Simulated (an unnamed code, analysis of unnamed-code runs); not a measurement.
## TiAl2O5 (Cmcm): V_O (site 2), q = 0

Wanted: the geometry of V_O (site 2) at charge 0 in TiAl2O5 (Cmcm), and the states that it brings. We take a cell of 64 host atoms with 1 O taken out.

Program: the unnamed code. Level of theory: plane-wave PAW DFT, PBEsol; relaxation and single points of a defect supercell. Results are calculated unless marked as measured.

### Step 1. Set-up

The cell holds 63 atoms: 8 Ti, 16 Al and 39 O. Its edges and angles: a = 7.208 Å, b = 9.360 Å, c = 9.641 Å, α = 90.0°, β = 90.0°, γ = 90.0°. It derives from TiAl2O5 (space group Cmcm). Nearest the centre at fractional (0.250, 0.312, 0.433): Al11 at 1.86 Å, Al42 at 1.86 Å, Al10 at 2.00 Å, Ti2 at 2.13 Å, O48 at 2.50 Å, O17 at 2.50 Å, O29 at 2.55 Å, O24 at 2.56 Å.

Structure file:

```xyz
63
Lattice="7.2077 0.0000 0.0000 0.0000 9.3605 0.0000 0.0000 0.0000 9.6415" Properties=species:S:1:pos:R:3 pbc="T T T"
Ti    0.0000    6.4108    2.4104
Ti    1.8019    1.7306    2.4104
Ti    0.0000    2.9496    7.2311
Ti    1.8019    7.6299    7.2311
Al    0.0000    5.9978    9.1001
Al    1.8019    1.3176    9.1001
Al    0.0000    3.3626    0.5414
Al    1.8019    8.0429    0.5414
Al    0.0000    5.9978    5.3621
Al    1.8019    1.3176    5.3621
Al    0.0000    3.3626    4.2794
Al    1.8019    8.0429    4.2794
O     0.0000    7.6040    0.6435
O     1.8019    2.9237    0.6435
O     0.0000    1.7565    8.9980
O     1.8019    6.4367    8.9980
O     0.0000    1.7565    5.4643
O     1.8019    6.4367    5.4643
O     0.0000    7.6040    4.1772
O     0.0000    5.0984    1.1339
O     1.8019    0.4182    1.1339
O     0.0000    4.2620    8.5076
O     1.8019    8.9423    8.5076
O     0.0000    2.4732    2.4104
O     1.8019    7.1534    2.4104
O     0.0000    6.8873    7.2311
O     1.8019    2.2071    7.2311
O     0.0000    5.0984    3.6869
O     1.8019    0.4182    3.6869
O     0.0000    4.2620    5.9546
O     1.8019    8.9423    5.9546
Ti    3.6038    6.4108    2.4104
Ti    5.4058    1.7306    2.4104
Ti    3.6038    2.9496    7.2311
Ti    5.4058    7.6299    7.2311
Al    3.6038    5.9978    9.1001
Al    5.4058    1.3176    9.1001
Al    3.6038    3.3626    0.5414
Al    5.4058    8.0429    0.5414
Al    3.6038    5.9978    5.3621
Al    5.4058    1.3176    5.3621
Al    3.6038    3.3626    4.2794
Al    5.4058    8.0429    4.2794
O     3.6038    7.6040    0.6435
O     5.4058    2.9237    0.6435
O     3.6038    1.7565    8.9980
O     5.4058    6.4367    8.9980
O     3.6038    1.7565    5.4643
O     5.4058    6.4367    5.4643
O     3.6038    7.6040    4.1772
O     5.4058    2.9237    4.1772
O     3.6038    5.0984    1.1339
O     5.4058    0.4182    1.1339
O     3.6038    4.2620    8.5076
O     5.4058    8.9423    8.5076
O     3.6038    2.4732    2.4104
O     5.4058    7.1534    2.4104
O     3.6038    6.8873    7.2311
O     5.4058    2.2071    7.2311
O     3.6038    5.0984    3.6869
O     5.4058    0.4182    3.6869
O     3.6038    4.2620    5.9546
O     5.4058    8.9423    5.9546
```

Screening for the image-charge correction: ε∞ = (4.04, 4.01, 4.42), ε0 = (10.47, 9.50, 23.16), from a response run on this crystal (DFPT, PBEsol) at that run's own cell.

The cell's shortest repeat is 7.2 Å.

### Step 2. Geometry, PBEsol

Each atom starts 0.03 Å or so off its site in a random direction: a symmetric start keeps its symmetry, and would miss off-centre moves and Jahn–Teller distortions. Forces are taken at the zone centre alone.

The input, q0.relax_smeared/input.yaml:

```yaml
crystal:
  lattice:
    - [3.60384442, 0.0, 0.0]
    - [0.0, 9.36046467, 0.0]
    - [0.0, 0.0, 9.64149422]
  atoms:
    - { symbol: Ti, position: [0.0, 0.68488545, 0.25] }
    - { symbol: Ti, position: [0.5, 0.18488545, 0.25] }
    - { symbol: Ti, position: [0.0, 0.31511455, 0.75] }
    - { symbol: Ti, position: [0.5, 0.81511455, 0.75] }
    - { symbol: Al, position: [0.0, 0.6407625, 0.94385021] }
    - { symbol: Al, position: [0.5, 0.1407625, 0.94385021] }
    - { symbol: Al, position: [0.0, 0.3592375, 0.05614979] }
    - { symbol: Al, position: [0.5, 0.8592375, 0.05614979] }
    - { symbol: Al, position: [0.0, 0.6407625, 0.55614979] }
    - { symbol: Al, position: [0.5, 0.1407625, 0.55614979] }
    - { symbol: Al, position: [0.0, 0.3592375, 0.44385021] }
    - { symbol: Al, position: [0.5, 0.8592375, 0.44385021] }
    - { symbol: O, position: [0.0, 0.81235059, 0.06674334] }
    - { symbol: O, position: [0.5, 0.31235059, 0.06674334] }
    - { symbol: O, position: [0.0, 0.18764941, 0.93325666] }
    - { symbol: O, position: [0.5, 0.68764941, 0.93325666] }
    - { symbol: O, position: [0.0, 0.18764941, 0.56674334] }
    - { symbol: O, position: [0.5, 0.68764941, 0.56674334] }
    - { symbol: O, position: [0.0, 0.81235059, 0.43325666] }
    - { symbol: O, position: [0.5, 0.31235059, 0.43325666] }
    - { symbol: O, position: [0.0, 0.5446787, 0.11760341] }
    - { symbol: O, position: [0.5, 0.0446787, 0.11760341] }
    - { symbol: O, position: [0.0, 0.4553213, 0.88239659] }
    - { symbol: O, position: [0.5, 0.9553213, 0.88239659] }
    - { symbol: O, position: [0.0, 0.2642156, 0.25] }
    - { symbol: O, position: [0.5, 0.7642156, 0.25] }
    - { symbol: O, position: [0.0, 0.7357844, 0.75] }
    - { symbol: O, position: [0.5, 0.2357844, 0.75] }
    - { symbol: O, position: [0.0, 0.5446787, 0.38239659] }
    - { symbol: O, position: [0.5, 0.0446787, 0.38239659] }
    - { symbol: O, position: [0.0, 0.4553213, 0.61760341] }
    - { symbol: O, position: [0.5, 0.9553213, 0.61760341] }
  supercell: [2, 1, 1]
  defects: [{ vacancy: 19 }]
basis:
  ecutwfc: 420
  xc_grid: 2
hamiltonian:
  xc: pbesol
kpoints:
  mp_grid: { grid: [1, 1, 1] }
scf:
  occupations: { method: fermi_dirac, width: 0.01 }
  max_iter: 80
output:
  forces: true
  charged_corrections: { epsilon: [4.04, 4.01, 4.42], static_epsilon: [10.47, 9.5, 23.16] }
relax:
  f_tol: 0.01
  max_steps: 80
  random_displacement: { amplitude: 0.03, seed: 8 }
checkpoint:
  write: "../q0.relax_smeared.run"
  compress: false
  write_wavefunctions: true
  write_every: 100000
```

Command:

```sh
$ dft run input.yaml --threads 4 --pin off --max-ram 7536MiB --backend cpu --events-out ev --progress --plain --runs-dir out
```

Numbers of over 12 decimals in the logs are rounded to 6 here.

The program printed:

```text
[... repeated set-up lines and file paths are left out, and long positions are rounded to six places ...]
Engine: dft, x86_64-unknown-linux-gnu
Pseudopotentials: kind: paw
Pseudopotential: Ti, paw, valence charge 12, recommended cutoff 420 eV (normal), Ti.paw
Pseudopotential: Al, paw, valence charge 3, recommended cutoff 420 eV (normal), Al.paw
Pseudopotential: O, paw, valence charge 6, recommended cutoff 420 eV (normal), O.paw
Functional definition: PBEsol
  exchange = pbesol_x
  correlation = pbesol_c
Crystal: 63 atoms, lattice volume = 650.486 Å³
Basis set: ecut = 420 eV, 12695 PW (Γ), exchange–correlation on 100×128×144 points (8 copies of the dense FFT grid, shifted against one another)
Bands: 252, of which v1, the nominal top of the filled ones, is band 189 counted from 1 (188 counted from 0)
Symmetry: 1 space group operations
k-points: 1
Non-local potential: Ti, projectors of the file, l = 0: 3, l = 1: 2, l = 2: 3, l = 3: 1
Non-local potential: Al, projectors of the file, l = 0: 2, l = 1: 2, l = 2: 1
Non-local potential: O, projectors of the file, l = 0: 2, l = 1: 2, l = 2: 1
PAW form: soft (Blöchl's): semilocal exchange-correlation on the pseudo side does not see the compensation charge
PAW frozen core: Ti, regenerated for the run's functional, and the local potential with it (the file was generated under x = pbe(κ = 0.804, μ = 0.219515), c = pbe(β = 0.066725))
PAW frozen core: Al, regenerated for the run's functional, and the local potential with it (the file was generated under x = pbe(κ = 0.804, μ = 0.219515), c = pbe(β = 0.066725))
PAW frozen core: O, regenerated for the run's functional, and the local potential with it (the file was generated under x = pbe(κ = 0.804, μ = 0.219515), c = pbe(β = 0.066725))
PAW one-centre angular grid: Ti, 590 points (default); XC on 64 Gauss nodes
PAW one-centre angular grid: Al, 110 points (default); XC on 64 Gauss nodes
PAW one-centre angular grid: O, 110 points (default); XC on 64 Gauss nodes
Initial density: superposition of atomic densities (neutral atoms: chi_scale 0, normalization atom), corrected by the library's trained network
Initial wavefunctions: pseudopotential atomic-orbital guess
Functional: x = pbesol(κ = 0.804, μ = 0.123457), c = pbesol(β = 0.046)
SCF iter   1: F=—  HF=-50148.363195 eV  |F-HF|=—  |Δ(HF+E_count)|=         —  Δρ=1.73e-2  dr2=2.17e0  ethr=1.77e-3  ⟨swp⟩=7.0  Hψ=1064  notcnv=0  defer=13
preconditioner: auto → Resta (q_TF=auto, 2.492 Å⁻¹)  ε∞=5.2  [insulator: Δε(μ)=1.261 eV  Ē_g=12.539 eV  σ=0.010 eV  W_gap=1.00  n_scr=160 (ndim 8)  ℏωp=25.8 eV  f_vac=0.052  D(μ)=0.00/eV (n_scr^D=0)  ε∞_Penn≈5.2]
SCF iter   2: F=—  HF=-50147.898470 eV  |F-HF|=—  |Δ(HF+E_count)|=   4.65e-1  Δρ=6.88e-3  dr2=4.68e-1  ethr=5.75e-4  ⟨swp⟩=2.0  Hψ=406  notcnv=0  defer=54
SCF iter   3: F=—  HF=-50147.820385 eV  |F-HF|=—  |Δ(HF+E_count)|=   7.81e-2  Δρ=3.11e-3  dr2=1.22e-1  ethr=1.24e-4  ⟨swp⟩=5.0  Hψ=339  notcnv=0  defer=54
SCF iter   4: F=—  HF=-50147.795465 eV  |F-HF|=—  |Δ(HF+E_count)|=   2.49e-2  Δρ=1.40e-3  dr2=2.89e-2  ethr=3.24e-5  ⟨swp⟩=5.0  Hψ=285  notcnv=0  defer=54
SCF iter   5: F=—  HF=-50147.788003 eV  |F-HF|=—  |Δ(HF+E_count)|=   7.46e-3  Δρ=6.05e-4  dr2=3.21e-3  ethr=7.64e-6  ⟨swp⟩=3.0  Hψ=466  notcnv=0  defer=56
SCF iter   6: F=—  HF=-50147.787405 eV  |F-HF|=—  |Δ(HF+E_count)|=   5.98e-4  Δρ=2.15e-4  dr2=4.40e-4  ethr=8.50e-7  ⟨swp⟩=4.0  Hψ=326  notcnv=0  defer=56
SCF iter   7: F=—  HF=-50147.786823 eV  |F-HF|=—  |Δ(HF+E_count)|=   5.81e-4  Δρ=1.79e-4  dr2=2.52e-4  ethr=1.16e-7  ⟨swp⟩=2.0  Hψ=412  notcnv=0  defer=56
SCF iter   8: F=—  HF=-50147.786796 eV  |F-HF|=—  |Δ(HF+E_count)|=   2.76e-5  Δρ=4.06e-5  dr2=1.54e-5  ethr=6.67e-8  ⟨swp⟩=2.0  Hψ=313  notcnv=0  defer=56
SCF iter   9: F=—  HF=-50147.786801 eV  |F-HF|=—  |Δ(HF+E_count)|=   4.83e-6  Δρ=3.00e-5  dr2=6.32e-6  ethr=4.07e-9  ⟨swp⟩=2.0  Hψ=363  notcnv=0  defer=56
SCF iter  10: F=-50147.786800 eV  HF=-50147.786800 eV  |F-HF|=7.03e-7  |Δ(HF+E_count)|=   2.46e-7  Δρ=1.35e-5  dr2=1.40e-6  ethr=6.61e-10  ⟨swp⟩=2.0  Hψ=800  notcnv=0
SCF 1 converged in 10 iterations: F = -50147.786800 eV  dr2 = 1.40e-6
  greatest PAW one-centre occupation: 0.999 electrons in one spin orbital (limit 2), on the Ti atom at site 3 (counted from 0), in its partial waves of l = 0
relax step   1: F+E_penalty+E_count = -50147.78679967 eV  Δ(F+E_penalty+E_count) = +0.000e0 eV  max|allowed force component| = 1.581e0 eV/Å  Δτ_max = 0.0000 Å  (10 SCF iters, dr2 threshold 2.50e-6 eV, accepted)
[... the SCF cycles and remarks between the steps are left out from here to the last step ...]
relax step   2: F+E_penalty+E_count = -50148.24161769 eV  Δ(F+E_penalty+E_count) = -4.548e-1 eV  max|allowed force component| = 9.165e-1 eV/Å  Δτ_max = 0.0360 Å  (6 SCF iters, dr2 threshold 1.00e-4 eV, accepted)
relax step   3: F+E_penalty+E_count = -50148.49727526 eV  Δ(F+E_penalty+E_count) = -2.557e-1 eV  max|allowed force component| = 1.268e-1 eV/Å  Δτ_max = 0.0505 Å  (6 SCF iters, dr2 threshold 5.25e-5 eV, accepted)
relax step   4: F+E_penalty+E_count = -50148.50913073 eV  Δ(F+E_penalty+E_count) = -1.186e-2 eV  max|allowed force component| = 5.468e-2 eV/Å  Δτ_max = 0.0241 Å  (8 SCF iters, dr2 threshold 1.01e-6 eV, accepted)
relax step   5: F+E_penalty+E_count = -50148.51053130 eV  Δ(F+E_penalty+E_count) = -1.401e-3 eV  max|allowed force component| = 3.176e-2 eV/Å  Δτ_max = 0.0053 Å  (8 SCF iters, dr2 threshold 1.87e-7 eV, accepted)
relax step   6: F+E_penalty+E_count = -50148.51087212 eV  Δ(F+E_penalty+E_count) = -3.408e-4 eV  max|allowed force component| = 1.660e-2 eV/Å  Δτ_max = 0.0037 Å  (6 SCF iters, dr2 threshold 1.88e-7 eV, accepted)
SCF iter   1: F=—  HF=-50148.511362 eV  |F-HF|=—  |Δ(HF+E_count)|=         —  Δρ=6.74e-5  dr2=2.34e-5  ethr=5.71e-8  ⟨swp⟩=4.0  Hψ=570  notcnv=0  defer=57
SCF iter   2: F=—  HF=-50148.510904 eV  |F-HF|=—  |Δ(HF+E_count)|=   4.57e-4  Δρ=3.49e-5  dr2=6.07e-6  ethr=6.20e-9  ⟨swp⟩=2.0  Hψ=408  notcnv=0  defer=57
SCF iter   3: F=—  HF=-50148.510903 eV  |F-HF|=—  |Δ(HF+E_count)|=   9.78e-7  Δρ=1.84e-5  dr2=2.03e-6  ethr=1.60e-9  ⟨swp⟩=2.0  Hψ=354  notcnv=0  defer=57
SCF iter   4: F=—  HF=-50148.510903 eV  |F-HF|=—  |Δ(HF+E_count)|=   3.71e-7  Δρ=4.35e-6  dr2=1.27e-7  ethr=5.38e-10  ⟨swp⟩=2.0  Hψ=323  notcnv=0  defer=57
SCF iter   5: F=-50148.510903 eV  HF=-50148.510903 eV  |F-HF|=2.15e-8  |Δ(HF+E_count)|=   6.53e-9  Δρ=2.32e-6  dr2=3.81e-8  ethr=2.65e-11  ⟨swp⟩=4.0  Hψ=683  notcnv=0
SCF 7 converged in 5 iterations: F = -50148.510903 eV  dr2 = 3.81e-8
relax step   7: F+E_penalty+E_count = -50148.51090291 eV  Δ(F+E_penalty+E_count) = -3.078e-5 eV  max|allowed force component| = 2.193e-3 eV/Å  Δτ_max = 0.0014 Å  (5 SCF iters, accepted)
NSCF: frozen V_eff on 1 k-points
the band table was solved once a step of the walk had ended and its energy, with any forces and stress, was formed, with the checks that follow a solve (1131 applications of the Hamiltonian). They found nothing against the state; [...]
SCF converged after 5 iterations
Free energy (F): -50148.510903 eV
Harris-Foulkes:  -50148.510903 eV  (|F-HF|=2.15e-8)
Internal energy: -50148.510903 eV  (E = F + TS)
E sigma→0 (E₀):  -50148.510903 eV
Fermi energy:    9.407446 eV
--- Per-component energies (eV) ---
  E_band       = -1891.432692
  E_kinetic    = 9508.960194
  E_local      = -24699.129605  (includes V_loc(G=0)·N_el)
  E_nonlocal   = 2062.800767
  E_hartree    = 9591.995273
  E_xc         = -4291.146449
  E_vxc        = -5146.585585  (∫ρ·V_xc dr)
  E_paw        = -21392.792545  (= ΣΔE_a)
  E_vpaw       = -2801.568390  (= ΣTr[D̂ρ^β])
  E_aug_tail   = 0.097748  (compensation charges beyond the density's cutoff)
  E_ewald      = -20932.093813
  E_core_change = 2.797527  (= ΣΔE_core)
  E_smearing   = -0.000000  (= −TS)
  E_closure    = -0.000000  (closes the sum)
  Σ components = -50148.510903   (vs F -50148.510903, Δ=0.00e0)
--- Forces (eV/Å), atoms counted from 1 ---
  atom   1  Ti    -0.00099899     0.00054691     0.00018834
  atom   2  Ti     0.00009258    -0.00027857    -0.00051018
  [... 7 atoms left out ...]
  atom  10  Al    -0.00123187    -0.00056257     0.00110648
  atom  11  Al     0.00038383     0.00023706     0.00077101
  [... 5 atoms left out ...]
  atom  17  O      0.00100063     0.00044421     0.00041986
  [... 6 atoms left out ...]
  atom  24  O      0.00069345     0.00016270    -0.00014463
  [... 4 atoms left out ...]
  atom  29  O      0.00001845    -0.00025920    -0.00062693
  [... 12 atoms left out ...]
  atom  42  Al     0.00105107     0.00035749    -0.00032928
  [... 5 atoms left out ...]
  atom  48  O     -0.00162382     0.00183900    -0.00111029
  [... 7 atoms left out ...]
  atom  56  O      0.00015709     0.00041876     0.00073855
  [... 5 atoms left out ...]
  atom  62  O      0.00018489    -0.00007962    -0.00096520
  [... 1 atom left out ...]
  max |Σ_I F_I| component: 8.43e-5 eV/Å
--- Band table (eV) ---
  k-point 0: bands = ["-49.2319", "-49.2264", "-49.2059", "-49.1797", [... 244 left out ...] "17.1058", "17.1228", "17.1938", "17.2854"]
--- Relaxed structure (7 steps of the walk, 7 accepted, 0 SCFs on fresh bases) ---
  F+E_penalty+E_count = -50148.51090291 eV   max|allowed force component| = 2.193e-3 eV/Å
  atoms:
    - { symbol: Ti, position: [-0.000476, 0.685966, 0.249693] }
    - { symbol: Ti, position: [0.249536, 0.189804, 0.250717] }
    [... 7 atoms left out ...]
    - { symbol: Al, position: [0.249564, 0.135713, 0.559346] }
    - { symbol: Al, position: [0.003658, 0.358363, 0.442447] }
    [... 5 atoms left out ...]
    - { symbol: O, position: [0.004557, 0.188001, 0.565948] }
    [... 6 atoms left out ...]
    - { symbol: O, position: [0.000405, 0.263495, 0.252344] }
    [... 4 atoms left out ...]
    - { symbol: O, position: [0.249570, 0.048552, 0.384352] }
    [... 12 atoms left out ...]
    - { symbol: Al, position: [0.495333, 0.358359, 0.442469] }
    [... 5 atoms left out ...]
    - { symbol: O, position: [0.494562, 0.187953, 0.566020] }
    [... 7 atoms left out ...]
    - { symbol: O, position: [0.498678, 0.263481, 0.252260] }
    [... 5 atoms left out ...]
    - { symbol: O, position: [0.492910, 0.454637, 0.616196] }
    [... 1 atom left out ...]
```

Run time: 23 s. Hardware: 4 threads of Intel Xeon Platinum 8259CL at 2.50GHz (Skylake/Cascade Lake), shared host; peak memory 1 GiB; 80 s of CPU time.

Step by step:

```csv
step,energy less that of the first step (eV),largest force component (eV/Å)
1,0.0000,1.5815
2,-0.4548,0.9165
3,-0.7105,0.1268
4,-0.7223,0.0547
5,-0.7237,0.0318
6,-0.7241,0.0166
7,-0.7241,0.0022
```

The atoms that moved most (Å, from the sites as typed, ahead of the random displacement, the mean shift of all atoms taken out):

```csv
atom,dx,dy,dz,length
O59,0.000,0.046,-0.046,0.065
Al10,0.000,-0.049,0.033,0.059
O62,-0.048,-0.009,-0.012,0.050
O30,0.048,-0.009,-0.012,0.050
Ti2,0.000,0.044,0.009,0.045
O29,0.000,0.034,0.021,0.040
O17,0.036,0.001,-0.006,0.037
O48,-0.036,0.001,-0.005,0.036
```

The largest force component ends at 0.0022 eV/Å, within the tolerance of 0.01 eV/Å. The energy fell by 0.72 eV, counted from the randomly displaced start.

The atoms nearest to the centre after the run:

```csv
atom,distance (Å)
Al42,1.822
Al11,1.829
Al10,2.052
Ti2,2.101
O48,2.470
O17,2.474
O29,2.514
O56,2.543
O24,2.547
```

(Continued in part 2 of 2.)

[Logs are printed without paths, hosts, clocks, repeated set-up lines and the standing remarks that a program may print on its own settings, such as how far it seeks lower states.]

[Hosts, paths, dates, database ids (printed as entryN), source tags and the programs' standing remarks are cut or masked in the printed files.]

[A defect's name tells the site on which it was built; relaxed atoms can leave that site.]

[For some hosts the program warned that the k-mesh of the response run may be too coarse for force constants and the static dielectric constant; such warnings are not shown here.]
